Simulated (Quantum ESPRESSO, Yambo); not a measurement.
A series of runs on BAs (F-43m).

```
B As
1.0
     0.00000    2.38850    2.38850
     2.38850    0.00000    2.38850
     2.38850    2.38850    0.00000
B As
1 1
Direct
  0.00000 0.00000 0.00000
  0.25000 0.25000 0.25000
```

The cell and positions come from the Crystallography Open Database and are kept as given unless a step says otherwise.

G0W0 on PBE (4×4×4 mesh, Godby-Needs plasmon pole) with the screening cutoff raised and the other setting held. Program: Yambo 5.3.0.

| run | 1000 × cutoff^(−3/2) (eV^(−3/2)) | G0W0 gap (eV) |
| --- | --- | --- |
| 94 bands, screening to 442.2 eV | 0.1075 | 1.953 |
| 94 bands, screening to 285.7 eV | 0.2071 | 1.952 |
| 94 bands, screening to 142.9 eV | 0.5854 | 1.946 |
| 94 bands, screening to 88.4 eV | 1.203 | 1.891 |

Question: Fit the values against 1000 × cutoff^(−3/2) by a straight line and predict the withheld run, 94 bands, screening to 353.7 eV (1000 × cutoff^(−3/2) = 0.1503). How good is the prediction?

Least squares: the means are x = 0.5258 and y = 1.936 eV; Σ(x − x̄)(y − ȳ) = -0.04216 and Σ(x − x̄)² = 0.7389, so the slope is -0.05706.

G0W0: 1.966 −0.0571 x eV, with an r.m.s. residual of 0.008 eV. It predicts 1.957 eV; the run gave 1.953 eV, a miss of −0.004 eV, 6 % of the range of the series. The prediction is good.

With all rows in place the slope between neighbours lies between -0.08861 and -0.005726, so the series is no line and its intercept is not to be trusted; the two rows nearest to it give 1.954 eV.

Bands and cutoff are coupled, so one setting never gives the basis limit.

Limits: not at the basis limit; no spin-orbit coupling; coarse k mesh.

Measured cost of this study's runs, whether or not they are used above (PBE, BAs, 2 atoms, cutoff 100 Ry), all on 4 MPI ranks of Arm Neoverse V1, shared host:

| program | run | k-mesh | bands | wall time |
| --- | --- | --- | --- | --- |
| Quantum ESPRESSO's pw.x | SCF | 8×8×8 | – | 11 s |
| Quantum ESPRESSO's pw.x | states at fixed density | 4×4×4 | 334 | 31 s |

Each time is that of one step. Some steps read the files of earlier runs, which need not all be listed here.

[Paths, hosts, dates, memory and timing lines, banners, echoed tables and standing remarks are left out of the program output.]

[Logs are printed without paths, hosts, clocks, repeated set-up lines and the standing remarks that a program may print on its own settings, such as how far it seeks lower states.]

[Runs of the session that timed out or met a known fault of the program may be left out.]

[Hosts, paths, dates, database ids (printed as entryN), source tags and the programs' standing remarks are cut or masked in the printed files.]

[This study's Quantum ESPRESSO runs used version 7.5.]
